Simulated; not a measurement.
# Te_F in BaLiF3 (Pm-3m), charge −1

How does the lattice of BaLiF3 (Pm-3m) respond to Te_F at charge −1, and which states lie at the filling edge? The model is a cell of 80 host atoms with 1 F taken out and 1 Te put in.

Method: plane-wave PAW DFT, PBEsol; relaxation and single points of a defect supercell at fixed charge in a uniform background.

## 1. The starting structure

The cell holds 80 atoms: 16 Ba, 16 Li, 47 F and 1 Te. Cell: a = 11.197 Å, b = 11.197 Å, c = 11.197 Å, α = 60.0°, β = 60.0°, γ = 60.0°. It derives from BaLiF3 (space group Pm-3m). Nearest the centre at fractional (0.500, 0.250, 0.750): Te55 at 0.00 Å, Li14 at 1.98 Å, Li53 at 1.98 Å, F49 at 2.80 Å, F40 at 2.80 Å, Ba41 at 2.80 Å, F58 at 2.80 Å, Ba71 at 2.80 Å. The cell carries charge −1.

Screening for the image-charge correction: ε∞ = 2.69, ε0 = 15.66, computed on the host (DFPT, PBEsol).

The cell's shortest repeat is 11.2 Å.

## 2. Geometry, PBEsol

Random displacements of about 0.05 Å break the site symmetry at the start, so that the relaxation can reach a distorted minimum if there is one. Forces are taken at one point at (¼, ¼, ¼). The cell holds 1 electron more than the neutral one, with a uniform background that keeps it neutral on the whole.

Input file qm1.relax/input.yaml:

```yaml
crystal:
  lattice:
    - [0.0, 7.91722089, 7.91722089]
    - [7.91722089, 0.0, 7.91722089]
    - [7.91722089, 7.91722089, 0.0]
  atoms:
    - { symbol: Ba, position: [0.0, 0.0, 0.0] }
    - { symbol: Ba, position: [0.25, 0.25, 0.25] }
    - { symbol: Li, position: [0.125, 0.125, 0.125] }
    - { symbol: Li, position: [0.375, 0.375, 0.375] }
    - { symbol: F, position: [0.0, 0.25, 0.25] }
    - { symbol: F, position: [0.25, 0.0, 0.0] }
    - { symbol: F, position: [0.0, 0.0, 0.25] }
    - { symbol: F, position: [0.25, 0.25, 0.0] }
    - { symbol: F, position: [0.0, 0.25, 0.0] }
    - { symbol: F, position: [0.25, 0.0, 0.25] }
    - { symbol: Ba, position: [0.0, 0.0, 0.5] }
    - { symbol: Ba, position: [0.25, 0.25, 0.75] }
    - { symbol: Li, position: [0.125, 0.125, 0.625] }
    - { symbol: Li, position: [0.375, 0.375, 0.875] }
    - { symbol: F, position: [0.0, 0.25, 0.75] }
    - { symbol: F, position: [0.25, 0.0, 0.5] }
    - { symbol: F, position: [0.0, 0.0, 0.75] }
    - { symbol: F, position: [0.25, 0.25, 0.5] }
    - { symbol: F, position: [0.0, 0.25, 0.5] }
    - { symbol: F, position: [0.25, 0.0, 0.75] }
    - { symbol: Ba, position: [0.0, 0.5, 0.0] }
    - { symbol: Ba, position: [0.25, 0.75, 0.25] }
    - { symbol: Li, position: [0.125, 0.625, 0.125] }
    - { symbol: Li, position: [0.375, 0.875, 0.375] }
    - { symbol: F, position: [0.0, 0.75, 0.25] }
    - { symbol: F, position: [0.25, 0.5, 0.0] }
    - { symbol: F, position: [0.0, 0.5, 0.25] }
    - { symbol: F, position: [0.25, 0.75, 0.0] }
    - { symbol: F, position: [0.0, 0.75, 0.0] }
    - { symbol: F, position: [0.25, 0.5, 0.25] }
    - { symbol: Ba, position: [0.0, 0.5, 0.5] }
    - { symbol: Ba, position: [0.25, 0.75, 0.75] }
    - { symbol: Li, position: [0.125, 0.625, 0.625] }
    - { symbol: Li, position: [0.375, 0.875, 0.875] }
    - { symbol: F, position: [0.0, 0.75, 0.75] }
    - { symbol: F, position: [0.25, 0.5, 0.5] }
    - { symbol: F, position: [0.0, 0.5, 0.75] }
    - { symbol: F, position: [0.25, 0.75, 0.5] }
    - { symbol: F, position: [0.0, 0.75, 0.5] }
    - { symbol: F, position: [0.25, 0.5, 0.75] }
    - { symbol: Ba, position: [0.5, 0.0, 0.0] }
    - { symbol: Ba, position: [0.75, 0.25, 0.25] }
    - { symbol: Li, position: [0.625, 0.125, 0.125] }
    - { symbol: Li, position: [0.875, 0.375, 0.375] }
    - { symbol: F, position: [0.5, 0.25, 0.25] }
    - { symbol: F, position: [0.75, 0.0, 0.0] }
    - { symbol: F, position: [0.5, 0.0, 0.25] }
    - { symbol: F, position: [0.75, 0.25, 0.0] }
    - { symbol: F, position: [0.5, 0.25, 0.0] }
    - { symbol: F, position: [0.75, 0.0, 0.25] }
    - { symbol: Ba, position: [0.5, 0.0, 0.5] }
    - { symbol: Ba, position: [0.75, 0.25, 0.75] }
    - { symbol: Li, position: [0.625, 0.125, 0.625] }
    - { symbol: Li, position: [0.875, 0.375, 0.875] }
    - { symbol: Te, position: [0.5, 0.25, 0.75] }
    - { symbol: F, position: [0.75, 0.0, 0.5] }
    - { symbol: F, position: [0.5, 0.0, 0.75] }
    - { symbol: F, position: [0.75, 0.25, 0.5] }
    - { symbol: F, position: [0.5, 0.25, 0.5] }
    - { symbol: F, position: [0.75, 0.0, 0.75] }
    - { symbol: Ba, position: [0.5, 0.5, 0.0] }
    - { symbol: Ba, position: [0.75, 0.75, 0.25] }
    - { symbol: Li, position: [0.625, 0.625, 0.125] }
    - { symbol: Li, position: [0.875, 0.875, 0.375] }
    - { symbol: F, position: [0.5, 0.75, 0.25] }
    - { symbol: F, position: [0.75, 0.5, 0.0] }
    - { symbol: F, position: [0.5, 0.5, 0.25] }
    - { symbol: F, position: [0.75, 0.75, 0.0] }
    - { symbol: F, position: [0.5, 0.75, 0.0] }
    - { symbol: F, position: [0.75, 0.5, 0.25] }
    - { symbol: Ba, position: [0.5, 0.5, 0.5] }
    - { symbol: Ba, position: [0.75, 0.75, 0.75] }
    - { symbol: Li, position: [0.625, 0.625, 0.625] }
    - { symbol: Li, position: [0.875, 0.875, 0.875] }
    - { symbol: F, position: [0.5, 0.75, 0.75] }
    - { symbol: F, position: [0.75, 0.5, 0.5] }
    - { symbol: F, position: [0.5, 0.5, 0.75] }
    - { symbol: F, position: [0.75, 0.75, 0.5] }
    - { symbol: F, position: [0.5, 0.75, 0.5] }
    - { symbol: F, position: [0.75, 0.5, 0.75] }
  host:
    repeats: [2, 2, 2]
    atoms:
      - { symbol: Ba, position: [0.0, 0.0, 0.0] }
      - { symbol: Ba, position: [0.5, 0.5, 0.5] }
      # ... 8 more atoms of the perfect host
total_charge: -1
basis:
  ecutwfc: 420
  xc_grid: 2
hamiltonian:
  xc: pbesol
kpoints:
  mp_grid: { grid: [1, 1, 1], shift: [0.25, 0.25, 0.25] }
scf:
  occupations: { method: fixed }
  max_iter: 60
output:
  forces: true
  charged_corrections:
    epsilon: 2.69
    static_epsilon: 15.66
    defect_position: [0.5, 0.25, 0.75]
relax:
  f_tol: 0.02
  max_steps: 80
  random_displacement: { amplitude: 0.05, seed: 5696 }
checkpoint:
  write: "../qm1.relax.run"
  compress: false
  write_wavefunctions: true
  write_every: 100000
```

On the command line:

```sh
> dft run input.yaml --threads 4 --pin off --max-ram 6594MiB --backend cpu --events-out ev --progress --plain --runs-dir out
```

Numbers of over 12 decimals in the logs are rounded to 6 here.

What it wrote:

```text
[... repeated set-up lines and file paths are left out, and long positions are rounded to six places ...]
Engine: dft, aarch64-unknown-linux-gnu
Pseudopotentials: kind: paw
Pseudopotential: Ba, paw, valence charge 10, recommended cutoff 420 eV (normal), Ba.paw
Pseudopotential: Li, paw, valence charge 3, recommended cutoff 420 eV (normal), Li.paw
Pseudopotential: F, paw, valence charge 7, recommended cutoff 420 eV (normal), F.paw
Pseudopotential: Te, paw, valence charge 16, recommended cutoff 420 eV (normal), Te.paw
Functional definition: PBEsol
  exchange = pbesol_x
  correlation = pbesol_c
Crystal: 80 atoms, lattice volume = 992.541 Å³
Basis set: ecut = 420 eV, 19579 PW (Γ), exchange–correlation on 150×150×150 points (8 copies of the dense FFT grid, shifted against one another)
Bands: 357, of which v1, the nominal top of the filled ones, is band 277 counted from 1 (276 counted from 0)
Symmetry: 1 space group operations
k-points: 1
Non-local potential: Ba, projectors of the file, l = 0: 3, l = 1: 2, l = 2: 2, l = 3: 2
Non-local potential: Li, projectors of the file, l = 0: 3, l = 1: 2, l = 2: 1
Non-local potential: F, projectors of the file, l = 0: 2, l = 1: 2, l = 2: 1
Non-local potential: Te, projectors of the file, l = 0: 2, l = 1: 2, l = 2: 2, l = 3: 2
PAW form: soft (Blöchl's): semilocal exchange-correlation on the pseudo side does not see the compensation charge
PAW frozen core: Ba, regenerated for the run's functional, and the local potential with it (the file was generated under x = pbe(κ = 0.804, μ = 0.219515), c = pbe(β = 0.066725))
PAW frozen core: F, regenerated for the run's functional, and the local potential with it (the file was generated under x = pbe(κ = 0.804, μ = 0.219515), c = pbe(β = 0.066725))
PAW frozen core: Te, regenerated for the run's functional, and the local potential with it (the file was generated under x = pbe(κ = 0.804, μ = 0.219515), c = pbe(β = 0.066725))
PAW one-centre angular grid: Ba, 194 points (default); XC on 64 Gauss nodes
PAW one-centre angular grid: Li, 110 points (default); XC on 64 Gauss nodes
PAW one-centre angular grid: F, 110 points (default); XC on 64 Gauss nodes
PAW one-centre angular grid: Te, 590 points (default); XC on 64 Gauss nodes
Initial density: superposition of atomic densities (neutral atoms scaled as one to the charged cell's electrons: chi_scale 0, normalization atom), corrected by the library's trained network
Initial wavefunctions: pseudopotential atomic-orbital guess
Functional: x = pbesol(κ = 0.804, μ = 0.123457), c = pbesol(β = 0.046)
SCF iter   1: F=—  HF=-141699.363160 eV  |F-HF|=—  |Δ(HF+E_count)|=         —  Δρ=2.07e-2  dr2=3.30e0  ethr=1.77e-3  ⟨swp⟩=6.0  Hψ=1305  notcnv=0  defer=78
preconditioner: auto → Resta (q_TF=auto, 2.476 Å⁻¹)  ε∞=3.6  [insulator: Δε(μ)=3.064 eV  Ē_g=16.089 eV  n_scr=258 (ndim 8)  ℏωp=25.8 eV  f_vac=0.000  ε∞_Penn≈3.6]
SCF iter   2: F=—  HF=-141698.436511 eV  |F-HF|=—  |Δ(HF+E_count)|=   9.27e-1  Δρ=4.50e-3  dr2=2.31e-1  ethr=5.95e-4  ⟨swp⟩=3.0  Hψ=517  notcnv=0  defer=78
SCF iter   3: F=—  HF=-141698.383834 eV  |F-HF|=—  |Δ(HF+E_count)|=   5.27e-2  Δρ=1.79e-3  dr2=7.42e-2  ethr=4.16e-5  ⟨swp⟩=4.0  Hψ=520  notcnv=0  defer=78
SCF iter   4: F=—  HF=-141698.365008 eV  |F-HF|=—  |Δ(HF+E_count)|=   1.88e-2  Δρ=7.75e-4  dr2=1.58e-2  ethr=1.34e-5  ⟨swp⟩=5.0  Hψ=549  notcnv=0  defer=78
SCF iter   5: F=—  HF=-141698.360292 eV  |F-HF|=—  |Δ(HF+E_count)|=   4.72e-3  Δρ=2.19e-4  dr2=8.07e-4  ethr=2.85e-6  ⟨swp⟩=4.0  Hψ=571  notcnv=0  defer=78
SCF iter   6: F=—  HF=-141698.361213 eV  |F-HF|=—  |Δ(HF+E_count)|=   9.21e-4  Δρ=7.45e-5  dr2=4.35e-5  ethr=1.46e-7  ⟨swp⟩=3.0  Hψ=560  notcnv=0  defer=78
SCF iter   7: F=-141698.361205 eV  HF=-141698.361206 eV  |F-HF|=1.07e-6  |Δ(HF+E_count)|=   7.54e-6  Δρ=2.09e-5  dr2=3.49e-6  ethr=1.81e-9  ⟨swp⟩=5.0  Hψ=1196  notcnv=0
SCF 1 converged in 7 iterations: F = -141698.361205 eV  dr2 = 3.49e-6
  greatest PAW one-centre occupation: 1.000 electrons in one spin orbital (limit 2), on the Li atom at site 13 (counted from 0), in its partial waves of l = 0
relax step   1: F+E_penalty+E_count = -141698.36120483 eV  Δ(F+E_penalty+E_count) = +0.000e0 eV  max|allowed force component| = 5.563e0 eV/Å  Δτ_max = 0.0000 Å  (7 SCF iters, dr2 threshold 1.00e-5 eV, accepted)
[... the SCF cycles and remarks between the steps are left out from here to the last step ...]
relax step   2: F+E_penalty+E_count = -141701.26909704 eV  Δ(F+E_penalty+E_count) = -2.908e0 eV  max|allowed force component| = 2.850e0 eV/Å  Δτ_max = 0.1976 Å  (6 SCF iters, dr2 threshold 1.00e-4 eV, accepted)
relax step   3: F+E_penalty+E_count = -141702.85123792 eV  Δ(F+E_penalty+E_count) = -1.582e0 eV  max|allowed force component| = 1.207e0 eV/Å  Δτ_max = 0.2000 Å  (6 SCF iters, dr2 threshold 1.00e-4 eV, accepted)
relax step   4: F+E_penalty+E_count = -141703.22451627 eV  Δ(F+E_penalty+E_count) = -3.733e-1 eV  max|allowed force component| = 1.282e-1 eV/Å  Δτ_max = 0.1572 Å  (5 SCF iters, dr2 threshold 1.00e-4 eV, accepted)
relax step   5: F+E_penalty+E_count = -141703.23806016 eV  Δ(F+E_penalty+E_count) = -1.354e-2 eV  max|allowed force component| = 1.771e-2 eV/Å  Δτ_max = 0.0245 Å  (6 SCF iters, dr2 threshold 1.03e-6 eV, accepted)
iter 1 solved again at ethr=6.30e-11 eV; its pass at ethr=3.10e-3 eV (dr2=3.49e-7 eV) is discarded
SCF iter   1: F=—  HF=-141703.238201 eV  |F-HF|=—  |Δ(HF+E_count)|=         —  Δρ=7.54e-6  dr2=3.50e-7  ethr=6.30e-11  ⟨swp⟩=1.0  Hψ=858  notcnv=0  defer=76
SCF iter   2: F=—  HF=-141703.238060 eV  |F-HF|=—  |Δ(HF+E_count)|=   1.41e-4  Δρ=2.49e-6  dr2=5.15e-8  ethr=1.81e-11  ⟨swp⟩=3.0  Hψ=1473  notcnv=0
SCF iter   3: F=-141703.238060 eV  HF=-141703.238060 eV  |F-HF|=6.72e-9  |Δ(HF+E_count)|=   6.84e-9  Δρ=1.25e-6  dr2=1.81e-8  ethr=9.30e-12  ⟨swp⟩=2.0  Hψ=893  notcnv=0
SCF 6 converged in 3 iterations: F = -141703.238060 eV  dr2 = 1.81e-8
relax step   6: F+E_penalty+E_count = -141703.23806033 eV  Δ(F+E_penalty+E_count) = -1.778e-7 eV  max|allowed force component| = 1.771e-2 eV/Å  Δτ_max = 0.0000 Å  (3 SCF iters, accepted)
NSCF: frozen V_eff on 1 k-points
the band table was solved once a step of the walk had ended and its energy, with any forces and stress, was formed, with the checks that follow a solve (1592 applications of the Hamiltonian). They found nothing against the state; [...]
SCF converged after 3 iterations
Free energy (F): -141703.238060 eV
Harris-Foulkes:  -141703.238060 eV  (|F-HF|=6.72e-9)
Internal energy: -141703.238060 eV  (E = F + TS)
E sigma→0 (E₀):  -141703.238060 eV
Fermi energy:    9.312969 eV
--- Per-component energies (eV) ---
  E_band       = -2318.982693
  E_kinetic    = 13040.550353
  E_local      = -30559.554757  (includes V_loc(G=0)·N_el)
  E_nonlocal   = 3571.673473
  E_hartree    = 11624.462797
  E_xc         = -6735.866639
  E_vxc        = -7362.601483  (∫ρ·V_xc dr)
  E_paw        = -96252.723007  (= ΣΔE_a)
  E_vpaw       = -4258.071537  (= ΣTr[D̂ρ^β])
  E_aug_tail   = 0.096248  (compensation charges beyond the density's cutoff)
  E_ewald      = -36396.669077
  E_core_change = 4.792549  (= ΣΔE_core)
  E_smearing   = -0.000000  (= −TS)
  E_closure    = -0.000000  (closes the sum)
  E_deformation_potential = -18.684187  (in the stress; not in F)
  Σ components = -141703.238060   (vs F -141703.238060, Δ=0.00e0)
--- Forces (eV/Å), atoms counted from 1 ---
  atom   1  Ba     0.00117423     0.00594132    -0.00393748
  atom   2  Ba     0.00166003     0.00082702    -0.00118157
  [... 5 atoms left out ...]
  atom   8  F     -0.00859439    -0.00032103     0.00342607
  [... 5 atoms left out ...]
  atom  14  Li    -0.01316718     0.00262198     0.00159921
  [... 26 atoms left out ...]
  atom  41  Ba     0.00738868    -0.00007160     0.00064196
  [... 7 atoms left out ...]
  atom  49  F     -0.00864675    -0.00705298     0.00153430
  [... 2 atoms left out ...]
  atom  52  Ba     0.01771333    -0.00114294    -0.00136421
  atom  53  Li     0.01427093    -0.00164071    -0.00067853
  [... 1 atom left out ...]
  atom  55  Te     0.00001477    -0.00329977     0.00167907
  [... 2 atoms left out ...]
  atom  58  F      0.00834791     0.00024875    -0.00334853
  [... 1 atom left out ...]
  atom  60  F      0.00833620    -0.00174244     0.00016498
  [... 16 atoms left out ...]
  atom  77  F     -0.00907254     0.00047234    -0.00589795
  [... 3 atoms left out ...]
  max |Σ_I F_I| component: 4.07e-5 eV/Å
--- Charged-cell corrections in eV (Makov–Payne, q = -1.000 e, ε = 15.660) ---
  F (periodic)     = -141703.238060  (uncorrected; the corrections below are reported, never added to it)
  E_corr1          = +0.133123  (monopole, q²α_M/2εL)
  F Makov-Payne    = -141703.104937  (F + E_corr1; no measured alignment; for a localised charge, not one spread in a band: unchecked)
  no potential alignment in this run, which stands beside a crystal: run the host's input off dft write-host-input, and read the two finished runs by dft place-levels (neither reads a slab, a wire or a sheet, whose cell leaves a vacuum)
--- Band table (eV) ---
  k-point 0: bands = ["-34.9752", "-34.9745", "-34.9712", "-34.9705", [... 349 left out ...] "16.6150", "16.7565", "16.7871", "16.7982"]
--- Relaxed structure (6 steps of the walk, 6 accepted, 0 SCFs on fresh bases) ---
  F+E_penalty+E_count = -141703.23806033 eV   max|allowed force component| = 1.771e-2 eV/Å
  atoms:
    - { symbol: Ba, position: [0.000126, -0.001360, 0.001630] }
    - { symbol: Ba, position: [0.247511, 0.252382, 0.253237] }
    [... 5 atoms left out ...]
    - { symbol: F, position: [0.224944, 0.268829, 0.024807] }
    [... 5 atoms left out ...]
    - { symbol: Li, position: [0.348378, 0.401543, 0.901498] }
    [... 26 atoms left out ...]
    - { symbol: Ba, position: [0.500362, -0.019721, 0.019624] }
    [... 7 atoms left out ...]
    - { symbol: F, position: [0.481410, 0.268426, 0.025249] }
    [... 2 atoms left out ...]
    - { symbol: Ba, position: [0.770499, 0.249348, 0.749292] }
    - { symbol: Li, position: [0.651830, 0.098702, 0.598798] }
    [... 1 atom left out ...]
    - { symbol: Te, position: [0.500170, 0.249908, 0.750372] }
    [... 2 atoms left out ...]
    - { symbol: F, position: [0.775139, 0.231690, 0.475598] }
    [... 1 atom left out ...]
    - { symbol: F, position: [0.775293, -0.024603, 0.731576] }
    [... 16 atoms left out ...]
    - { symbol: F, position: [0.481547, 0.525100, 0.768229] }
    [... 3 atoms left out ...]
```

The job ended after 95 s (4 threads of Arm Neoverse V2, shared host; peak memory 2.3 GiB; 6 min of CPU time).

Step by step:

| step | energy less that of the first step (eV) | largest force component (eV/Å) |
| --- | --- | --- |
| 1 | 0.0000 | 5.5629 |
| 2 | -2.9079 | 2.8495 |
| 3 | -4.4900 | 1.2075 |
| 4 | -4.8633 | 0.1282 |
| 5 | -4.8769 | 0.0177 |
| 6 | -4.8769 | 0.0177 |

The atoms that moved most (Å, from the sites as typed, ahead of the random displacement, the mean shift of all atoms taken out):

| atom | dx | dy | dz | length |
| --- | --- | --- | --- | --- |
| Li14 | 0.418 | -0.003 | -0.003 | 0.418 |
| Li53 | -0.418 | 0.003 | 0.002 | 0.418 |
| F57 | -0.344 | 0.005 | -0.050 | 0.347 |
| F49 | 0.344 | 0.050 | -0.003 | 0.347 |
| F8 | 0.343 | -0.004 | -0.051 | 0.347 |
| F60 | -0.343 | 0.052 | 0.003 | 0.347 |
| F59 | -0.341 | -0.050 | 0.003 | 0.345 |
| F77 | 0.341 | -0.004 | 0.050 | 0.345 |

The largest force component ends at 0.0177 eV/Å, within the tolerance of 0.02 eV/Å. The energy fell by 4.88 eV, counted from the randomly displaced start.

Neighbours of Te55 at the end:

| atom | distance (Å) |
| --- | --- |
| Li14 | 2.397 |
| Li53 | 2.397 |
| Ba41 | 3.017 |
| Ba52 | 3.018 |
| Ba12 | 3.018 |
| Ba71 | 3.019 |
| F49 | 3.083 |
| F77 | 3.084 |
| F57 | 3.084 |
| F59 | 3.084 |
| F60 | 3.084 |
| F8 | 3.084 |
| F58 | 3.084 |
| F40 | 3.085 |

(Part 1 of 2 ends here.)

[Logs are printed without paths, hosts, clocks, repeated set-up lines and the standing remarks that a program may print on its own settings, such as how far it seeks lower states.]

[Hosts, paths, dates, database ids (printed as entryN), source tags and the programs' standing remarks are cut or masked in the printed files.]

[A defect's name tells the site on which it was built; relaxed atoms can leave that site.]

[For some hosts the program warned that the k-mesh of the response run may be too coarse for force constants and the static dielectric constant; such warnings are not shown here.]
